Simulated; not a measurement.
# Al2O3 (R-3c): Zn_Al, q = +1, part 2 of 2

How does the lattice of Al2O3 (R-3c) respond to Zn_Al at charge +1, and which states lie at the filling edge? The model is a cell of 80 host atoms with 1 Al taken out and 1 Zn put in.

Plane-wave PAW DFT, PBEsol; relaxation and single points of a defect supercell at fixed charge in a uniform background.

So far: The structure; Relaxing the atoms, PBEsol.

## Step 3: Levels and charges at this geometry

Level of this step: plane-wave PAW DFT, PBEsol; single point of a charged defect supercell on the structure relaxed with PBEsol; PAW set soft_1.

The relaxed structure is kept and the sampling changed to a 2×2×2 shifted mesh. This run also reports how far each state near the gap is spread.

The sampling is now a 2×2×2 shifted mesh.

Contents of qp1.point/input.yaml:

```yaml
crystal:
  checkpoint: "../qp1.relax.run"
  host: checkpoint
total_charge: 1
basis:
  ecutwfc: 420
  xc_grid: 2
hamiltonian:
  xc: pbesol
  pseudopotentials: { kind: paw, paw: { folder: soft_1 }, xc_functional: pbe }
kpoints:
  mp_grid: { grid: [2, 2, 2], shift: [0.5, 0.5, 0.5] }
scf:
  occupations: { method: fermi_dirac, width: 0.01 }
  max_iter: 80
output:
  forces: true
  eigenvalues: true
  charged_corrections:
    epsilon: [3.29, 3.29, 3.26]
    static_epsilon: [9.66, 9.66, 11.75]
    defect_position: [0.426023, 0.426023, 0.426023]
  eigenstates: { localisation: true }
  populations: true
  band_densities: [{ bands: [v1, v1] }, { bands: [c1, c1] }]
  write_density: true
  write_potential: true
  volumetric_format: npy
checkpoint:
  read: "../qp1.relax.run"
  write: "../qp1.point.run"
  compress: false
  write_wavefunctions: false
  write_every: 100000
```

On the command line:

```bash
$ dft run input.yaml --threads 4 --pin off --max-ram 7536MiB --backend cpu --events-out ev --progress --plain --runs-dir out
```

Numbers of over 12 decimals in the logs are rounded to 6 here.

What it wrote:

```text
[...]
crystal.checkpoint: the structure is that of <dir>, a `relax` run, at its step 5: its result, under pbesol at a charge of 1 e; 80 atoms read, 0 with a starting moment; crystal.structure_sha256 for this input is
[...]
Crystal: 80 atoms, lattice volume = 684.717 Å³
Basis set: ecut = 420 eV, 13355 PW (Γ), exchange–correlation on 144×144×144 points (8 copies of the dense FFT grid, shifted against one another)
Bands: 276, of which v1, the nominal top of the filled ones, is band 196 counted from 1 (195 counted from 0)
Symmetry: 1 space group operations
[...]
k-points: 4 of 8 (time reversal used)
[...]
Stability of the state it starts from, as read at its close in the unpolarized treatment: not read negative (Ritz values of 1 − χ₀K, real part plus size of imaginary part, from 1.1 to 1.4, by its mixing steps under no symmetry)
[...]
iter 1 solved again at ethr=6.29e-6 eV; its pass at ethr=3.10e-3 eV (dr2=2.47e-2 eV) is discarded
[...]
SCF iter   7: F=-46589.030845 eV  HF=-46589.030845 eV  |F-HF|=4.94e-8  |Δ(HF+E_count)|=   1.82e-7  Δρ=4.17e-6  dr2=9.51e-8  ethr=2.55e-11  ⟨swp⟩=16.5  Hψ=8827  notcnv=0
SCF 1 converged in 7 iterations: F = -46589.030845 eV  dr2 = 9.51e-8
[...]
SCF converged after 7 iterations
Free energy (F): -46589.030845 eV
[...]
Internal energy: -46589.023378 eV  (E = F + TS)
E sigma→0 (E₀):  -46589.027111 eV
Entropy (-TS):   -0.007467 eV (-0.093 meV/atom)
Fermi energy:    7.637869 eV
[...]
--- Forces (eV/Å), atoms counted from 1 ---
  atom   1  Al     0.00102633     0.00192965     0.01150611
  atom   2  Zn     0.00266980     0.00167415    -0.01977604
  [... 15 atoms left out ...]
  atom  18  O      0.02775220    -0.01596473     0.02387015
  [... 1 atom left out ...]
  atom  20  O     -0.01026426    -0.01128154     0.01800447
  [... 4 atoms left out ...]
  atom  25  O     -0.02815904    -0.01686180     0.02429747
  atom  26  O     -0.00290829     0.01278051     0.01577670
  [... 6 atoms left out ...]
  atom  33  Al     0.07789931     0.02144912     0.05190758
  [... 13 atoms left out ...]
  atom  47  O     -0.00008454     0.03150311     0.02467088
  [... 1 atom left out ...]
  atom  49  O      0.01216019    -0.00523693     0.01909189
  [... 13 atoms left out ...]
  atom  63  Al    -0.01809417    -0.07824480     0.04829269
  [... 17 atoms left out ...]
  max |Σ_I F_I| component: 1.96e-5 eV/Å
[...]
F Makov-Payne    = n/a  (the rows are of the electrons' constant alone; dft place-levels tells what screens the charge)
[...]
--- Band table (eV) ---
[...]
[... further k-points left out ...]
--- Löwdin populations: 80 sites ---
  site symbol       q [e]
     0     Al      1.7679
     1     Zn     10.3201
  [... 15 atoms left out ...]
    17      O      6.7555
  [... 1 atom left out ...]
    19      O      6.7857
  [... 4 atoms left out ...]
    24      O      6.7555
    25      O      6.7858
  [... 6 atoms left out ...]
    32     Al      1.7599
  [... 13 atoms left out ...]
    46      O      6.7552
  [... 1 atom left out ...]
    48      O      6.7856
  [... 13 atoms left out ...]
    62     Al      1.7599
  [... 17 atoms left out ...]
  spilling = 0.007770 (of n_electrons = 392.000000)
--- Band densities, each state counted as filled ---
  window                                       electrons  max residual (eV)  cut levels
  bands: [v1, v1]                               2.000000             3.6e-9           0
  bands: [c1, c1]                               2.000000             1.1e-7           0
```

The job ended after 57 s (4 threads of Arm Neoverse V2, shared host; peak memory 3.6 GiB).

Reading the cycles: dr2 is the Hartree energy of the density residual (eV), the measure of convergence; HF is the Harris–Foulkes estimate of the energy, which meets the free energy F at convergence.

Under PBEsol at a 2×2×2 shifted mesh the largest force component on this structure is 0.08 eV/Å.

States next to the filling edge at the first k-point, on the run's own zero (eigenstates.tsv). The participation number counts the atoms that a state is spread over, of 80; bands count from 0.

```
spin  band  energy (eV)  occupation  participation  largest share on  share
both   190        7.280        2.00           43.5               O58   0.04
both   191        7.290        2.00           43.5               O19   0.04
both   192        7.301        2.00           44.4               O45   0.04
both   193        7.431        2.00           43.7               O40   0.04
both   194        7.472        2.00           50.0               O48   0.03
both   195        7.621        1.68           20.7               Zn2   0.10
both   196        7.684        0.02           17.0               Zn2   0.11
both   197       13.870        0.00           76.3               Zn2   0.03
both   198       15.323        0.00           63.2               Zn2   0.06
both   199       16.050        0.00           13.9               Zn2   0.23
both   200       16.493        0.00           67.3               O40   0.02
```

Löwdin populations of the atoms near the centre, and their excess over far atoms of the same element, which can also hold differences between inequivalent host sites (the log counts sites from 0):

```
atom  distance from the centre (Å)  electrons  excess
 Zn2                          0.05     10.320       -
 O26                          1.96      6.786   0.023
 O49                          1.96      6.786   0.023
 O20                          1.96      6.786   0.023
 O47                          2.05      6.755  -0.007
 O25                          2.05      6.756  -0.007
 O18                          2.05      6.756  -0.007
 Al1                          2.66      1.768   0.031
```

Electrostatic potential energy in the ac plane at fractional y = 0.426, through the centre, with atoms of Zn and O and Al within 0.45 Å of it. With pseudopotentials it is smooth inside the atoms' cores, unlike the true potential.

Ten even steps from '0' (-26 eV) to '9' (14 eV), each cell a mean:
```
89999999865885699999999756865
58999988875899579999988866997
57999987887578558999887886687
57899876678765558999866788655
78999975568887778999865578887
58999987557885479999976557873
03899975577884016999976678871
11589961048998303789940168996
86788984006999966888971028999
99988898636999999988997327999
99999999887789999999999867899
99999999862137999999998755568
89999999960000599999999756865
58999988883000069999988866997
57999887887200048999887886687
57899876688852158999876788655
78999875568888788999865568887
58999987557886589999976557874
03899986677884027999976677871
11589972148997203899940268996
86788984005999855788971028999
99988898524899999888997327999
99999999876789999999999867899
99999999865557999999998755568
```
Columns run along a (10.3 Å; values clipped at the 3rd and 97th percentile), rows up along c (10.3 Å). Atoms in or near the plane, at fractional coordinates: Zn at (0.43, 0.43), O at (0.03, 0.22), O at (0.28, 0.13), Al at (0.42, 0.93), O at (0.03, 0.72), O at (0.27, 0.64), Al at (0.93, 0.43), O at (0.53, 0.21), O at (0.78, 0.13), Al at (0.93, 0.93), O at (0.53, 0.72), O at (0.78, 0.63).

Valence density in the ac plane at fractional y = 0.426, through the centre, with atoms of Zn and O and Al within 0.45 Å of it. It is the smooth field of the valence electrons, not physical close to the nuclei.

Ten steps, logarithmic in the rise over the least value, from '_' (0 e/Å³) to '@' (30 e/Å³), each cell a mean:
```
__________........______________________........__________
__________..::::::..____________________..::::....________
____________..::::....__________________..::::::..________
______________............________________..............__
..______________..........::....______________........::::
--::______........____..::----::..______........____..--==
++==::____..------::____::==++++--..____..::--::..__..--==
++++--..__..--++++==::__..::==++==::..__..--++==--..__..--
::----..____::==++++--..____::----::..__..--++++==::____..
__......______::--==--..______........____..--====--..____
________________..::::..____________________..::::::..____
__________________..::--::..____________________......____
__________..........==##%%++..__________........__________
__________..::::....::##@@@@==..________..::::....________
____________..::::....--**##++::________..::::::..________
____________............::----..__________..............__
..______________....__..........______________........::::
--::________......____..::----::..______........____..--==
++==::____..::--::..__..::==++==--..____..::--::..__..::==
++++--..__..::==++==::__..::==++==::____::--++==--..__..--
::----..____::==++++--..__..::----::..__..--++++==::____..
__......______::--==--::______........____..--====--..____
________________..::::::..__________________..::::::..____
__________________......________________________......____
```
Columns run along a (10.3 Å), rows up along c (10.3 Å). Atoms in or near the plane, at fractional coordinates: Zn at (0.43, 0.43), O at (0.03, 0.22), O at (0.28, 0.13), Al at (0.42, 0.93), O at (0.03, 0.72), O at (0.27, 0.64), Al at (0.93, 0.43), O at (0.53, 0.21), O at (0.78, 0.13), Al at (0.93, 0.93), O at (0.53, 0.72), O at (0.78, 0.63).

From the caveats of place-levels on the PBEsol run of this state at a 2×2×2 shifted mesh, each cut to its opening words:

- charge +1: it parts from the run at its places by a charge that spreads by about 1.7 Å along one vector (1.4 Å or more is wide), by the spins about the atoms, where the [...]

## Step 4: What came out

```
charge                                                                 : +1
total moment                                                           : none, the run has no spin polarisation
energy over the lowest state of this charge, uncorrected               : 0.12 eV
energy gained in the first finished relaxation of this state as set up : 2.31 eV, from the randomly displaced start
largest displacement from the ideal sites                              : 0.11 Å
neighbours of Zn2                                                      : O 1.94, O 1.94, O 1.94, O 2.09, O 2.09, O 2.09 Å
correction by place-levels, image charge and alignment (PBEsol)        : 0.22 eV
move of Zn2 off its site                                               : 0.05 Å
states at the filling edge                                             : filled in part
```

**Reading.** At charge +1 the cell relaxes by 2.31 eV from its start (a figure that depends in part on that start) in its first finished relaxation; after the last one (PBEsol) atoms stand up to 0.11 Å from the ideal sites. place-levels (PBEsol) holds charge +1 at 2 μB (lowest) and 0 μB (0.11 eV over the lowest), and puts (+1/0) at 0.07 eV above the valence top, with a gap of 6.04 eV. Another run of this charge, with another spin or start, lies 0.12 eV lower under PBEsol at a 2×2×2 shifted mesh, a margin that sampling or further relaxation can turn. The energy fell by 2.310 eV from the randomly displaced start; against the sites as typed, O26 ends farthest off, by 0.11 Å, once the mean shift is taken out. Under PBEsol at a 2×2×2 shifted mesh, some levels at the filling edge are filled in part, under a smearing of 0.01 eV. Keep in mind: PBEsol makes the gap too small and tends to spread out bound carriers.

[Logs are printed without paths, hosts, clocks, repeated set-up lines and the standing remarks that a program may print on its own settings, such as how far it seeks lower states.]

[Hosts, paths, dates, database ids (printed as entryN), source tags and the programs' standing remarks are cut or masked in the printed files.]

[A defect's name tells the site on which it was built; relaxed atoms can leave that site.]

[For some hosts the program warned that the k-mesh of the response run may be too coarse for force constants and the static dielectric constant; such warnings are not shown here.]
